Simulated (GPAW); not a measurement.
# Cutoff, mesh and smearing for a 6-layer slab of Fe(100), part 2 of 2

How do cutoff, mesh, smearing and the dipole layer change the work function of a 6-layer slab of Fe(100)?

GPAW 26.7.0; GPAW, PAW setups; slab in vacuum.

So far, upper work function (eV): step 2 (relaxing the atoms) 3.91; step 3 (the slab's potential) 3.91; step 6 (cutoff 700: ecut = 700) 3.90; step 9 (K mesh 16×16: kpts = [16, 16]) 3.91.

**10. Scheme Methfessel-Paxton of order 0 (Gaussian), smearing 0.2**

Smearing changes the occupations near the Fermi level, and with them the level itself. Smearing helps the SCF of a metal converge, but it blurs occupations at band edges near the Fermi level.

Contents of run.py:

```python
import json
import numpy as np
from ase import Atoms
from gpaw import GPAW, PW

slab = Atoms(
    ['Fe', 'Fe', 'Fe', 'Fe', 'Fe', 'Fe'],
    positions=[
        [1.43500, 1.43500, 9.00000],
        [0.00000, 0.00000, 10.43500],
        [1.43500, 1.43500, 11.87000],
        [0.00000, 0.00000, 13.31010],
        [1.43500, 1.43500, 14.76029],
        [0.00000, -0.00000, 16.14506]],
    cell=[[2.87, 0.0, 0.0], [0.0, 2.87, 0.0], [0.0, 0.0, 25.175]],
    pbc=[True, True, False],
    magmoms=[2.5, 2.5, 2.5, 2.5, 2.5, 2.5])

slab.calc = GPAW(mode=PW(400), xc='PBE', kpts={'size': (11, 11, 1), 'gamma': True},
                 occupations={'name': 'methfessel-paxton', 'width': 0.2}, nbands='140%',
                 convergence={'density': 1e-05}, maxiter=200,
                 poissonsolver={'dipolelayer': 'xy'},
                 symmetry={'tolerance': 1e-3}, txt='slab.txt')
result = {}
energy = slab.get_potential_energy()
fermi = slab.calc.get_fermi_level()
v = slab.calc.get_electrostatic_potential().mean((0, 1)) - fermi
n = slab.calc.get_pseudo_density().mean((0, 1))
L = slab.cell[2, 2]
z = np.arange(len(v)) * L / len(v)
low, high = slab.positions[:, 2].min(), slab.positions[:, 2].max()
below, above = np.interp([low - 6.8, high + 6.8], z, v)
slopes = [np.interp(x, z, np.gradient(v, z)) for x in (low - 6.8, high + 6.8)]
eps = np.array([[slab.calc.get_eigenvalues(k, s) for k in range(len(slab.calc.get_ibz_k_points()))]
                for s in range(slab.calc.get_number_of_spins())]) - fermi
top, bottom = eps[eps < 0].max(), eps[eps > 0].min()
dipole = slab.get_dipole_moment()[2]
print(f'energy {energy:.4f} eV, Fermi level {fermi:.4f} eV, dipole {dipole:.5f} e A')
print(f'potential 6.8 A off the faces, from the Fermi level: lower {below:.4f} eV, upper {above:.4f} eV')
print(f'slope of the potential there: lower {slopes[0]:.5f}, upper {slopes[1]:.5f} eV/A')
print(f'nearest levels on the mesh: {top:.4f} and {bottom:.4f} eV')
print('magnetic moment', round(slab.get_magnetic_moment(), 3))
result.update(energy=energy, fermi=fermi, dipole=dipole, below=below, above=above, slopes=slopes, edges=[top, bottom],
              z=z.tolist(), v=v.tolist(), n=n.tolist(), positions=slab.positions.tolist(),
              forces=slab.get_forces(apply_constraint=False).tolist(), moments=slab.get_magnetic_moments().tolist())
json.dump(result, open('result.json', 'w'))
```

Command:

```sh
OMP_NUM_THREADS=1 OPENBLAS_NUM_THREADS=1 python run.py
```

Output:

```text
energy -50.8600 eV, Fermi level 0.8868 eV, dipole -0.00075 e A
potential 6.8 A off the faces, from the Fermi level: lower 3.8979 eV, upper 3.8982 eV
slope of the potential there: lower 0.00002, upper -0.00001 eV/A
nearest levels on the mesh: -0.0043 and 0.0084 eV
magnetic moment 15.918
```

Elapsed: 7.9 min, on 1 thread of Arm Neoverse V1, shared host; peak memory 0.32 GiB.

Numbers from this step:

- dipole along the normal: -7.51e-4 e·Å
- levels nearest the Fermi level on the mesh: -0.004300, 0.008449 eV from the Fermi level
- upper work function: 3.898 eV
- lower work function: 3.898 eV
- site moments: 2.955, 2.440, 2.466, 2.487, 2.402, 2.935 μB
- sum of the site moments: 15.69 μB

The electrostatic potential energy of an electron (without an applied field's), less the Fermi level, planar mean oscillates, so the rows of the table below give means over windows of 1.42 Å about each position, cut where the curve ends. Its maxima inside the range that stand out by 2 % of the span (Å: eV): 9.8: -5.47, 11.1: -5.32, 12.6: -5.19, 14.1: -5.10, 15.4: -6.15. Its minima: 9.0: -14.6, 10.4: -14.4, 11.9: -14.4, 13.3: -14.4, 14.8: -14.5, 16.2: -14.6.

Table of electrostatic potential energy of an electron (without an applied field's), less the Fermi level, planar mean by z; means over each step:

z (Å), electrostatic potential energy of an electron (without an applied field's), less the Fermi level, planar mean (eV) and a bar from the least value:
```
     0.71        3.9 ##############################
     2.13        3.9 ##############################
     3.55        3.9 ##############################
     4.97        3.9 ##############################
     6.39        3.8 ##############################
     7.81        1.0 ########################
     9.23       -9.7 #
    10.65       -9.7 #
    12.07       -9.6 #
    13.49       -9.6 #
    14.91      -10.0 
    16.33       -8.7 ###
    17.75        2.8 ############################
    19.17        3.9 ##############################
    20.59        3.9 ##############################
    22.01        3.9 ##############################
    23.43        3.9 ##############################
    24.85        3.9 ##############################
```

The upper face's work function is 3.898 eV, against 3.906 eV in the first plane-wave PBE run at this geometry.

**11. The ladder**

Times are for 1 thread of Arm Neoverse V1, shared host. The runs compared:

```tsv
no.	run	upper work function (eV)	lower work function (eV)	time	memory (GiB)
1	pw	3.906	3.904	7.4 min	0.32
2	cutoff 700	3.901	3.900	20 min	0.58
3	k mesh 16×16	3.906	3.904	15 min	0.47
4	scheme Methfessel-Paxton of order 0 (Gaussian), smearing 0.2	3.898	3.898	7.9 min	0.32
```

**12. Without the dipole layer**

The dipole layer is taken out and the cell repeats along the normal.

Edit run.py of step 10 so:

```diff
@@ -15,3 +15,3 @@
     cell=[[2.87, 0.0, 0.0], [0.0, 2.87, 0.0], [0.0, 0.0, 25.175]],
-    pbc=[True, True, False],
+    pbc=[True, True, True],
     magmoms=[2.5, 2.5, 2.5, 2.5, 2.5, 2.5])
@@ -19,5 +19,4 @@
 slab.calc = GPAW(mode=PW(400), xc='PBE', kpts={'size': (11, 11, 1), 'gamma': True},
-                 occupations={'name': 'methfessel-paxton', 'width': 0.2}, nbands='140%',
+                 occupations={'name': 'fermi-dirac', 'width': 0.1}, nbands='140%',
                  convergence={'density': 1e-05}, maxiter=200,
-                 poissonsolver={'dipolelayer': 'xy'},
                  symmetry={'tolerance': 1e-3}, txt='slab.txt')
```

Output:

```text
energy -50.8600 eV, Fermi level 0.8817 eV, dipole -0.00087 e A
potential 6.8 A off the faces, from the Fermi level: lower 3.9047 eV, upper 3.9052 eV
slope of the potential there: lower -0.00010, upper -0.00012 eV/A
nearest levels on the mesh: -0.0044 and 0.0006 eV
magnetic moment 15.821
```

Run time: 6.8 min. Hardware: 1 thread; peak memory 0.32 GiB.

The run finished with changed settings (dipole = false and pbc_z = true); it serves as a test.

Side by side:

```tsv
quantity	this run	sound run	difference
upper work function (eV)	3.9052	3.9058	-5.3e-4
lower work function (eV)	3.9047	3.9042	5.8e-4
sum of the site moments (μB)	15.593	15.593	-2.7e-7
```

**13. Side by side**

Results and costs are gathered.

This step: comparison of work functions, dipole and cost (GPAW 26.7.0).

Ladder, by row:

```tsv
step	code	work function, upper (eV)	work function, lower (eV)	dipole (e Å)	wall time (s)	peak memory (GiB)	threads
pw	GPAW	3.906	3.904	-8.13e-4	445.6	0.32	1
ecut200	GPAW	4.022	4.024	-6.84e-4	188.2	0.19	1
ecut300	GPAW	3.91	3.907	-7.72e-4	325	0.24	1
ecut700	GPAW	3.901	3.9	-8.13e-4	1188	0.58	1
k4	GPAW	3.939	3.937	-8.52e-4	139.5	0.23	1
k7	GPAW	3.906	3.906	-7.44e-4	336.3	0.25	1
k16	GPAW	3.906	3.904	-8.17e-4	895.8	0.47	1
smear	GPAW	3.898	3.898	-7.51e-4	473	0.32	1
nodip	GPAW	3.905	3.905	-8.70e-4	410.4	0.32	1
```

**14. Outcome**

```yaml
work_function_both_faces: 3.91 eV
dipole_along_the_normal: -8.1e-4 e Å, near the numerical noise
```

What this shows: With plane waves and PBE the work function is 3.91 eV on the upper face and 3.90 eV on the lower. The measured value for this face is 4.75 eV (as compiled in "Anisotropic work function of elemental crystals", 2019, arxiv:1902.07811); the relaxed upper face lies 0.84 eV under it with PBE. Measured work functions scatter by a tenth of an eV or more between methods. The other smearing (Gaussian of 0.2 eV in place of Fermi-Dirac of 0.1) moves the two faces by -0.0076 and -0.0062 eV on the same mesh; a mesh is converged only for its smearing. Over the sound runs of the table the upper face's work function spans 3.898 (smear) to 3.906 eV (pw). The small printed dipole stands for a step of 18 meV from the lower to the upper face, and the probes find 1.6 meV; values this small are near the numerical noise of both. One magnetic start was tried; another order may lie lower. The slab is only 7.1 Å thick between its outer nuclei, so the values belong to this film more than to the surface of the bulk metal. The in-plane lattice was kept as typed, which isn't the functional's own and leaves some strain; spin-orbit coupling and temperature are left out.

[Logs are printed without paths, hosts, clocks, repeated set-up lines and the standing remarks that a program may print on its own settings, such as how far it seeks lower states.]

[Hosts, paths, dates, database ids (printed as entryN), source tags and the programs' standing remarks are cut or masked in the printed files.]
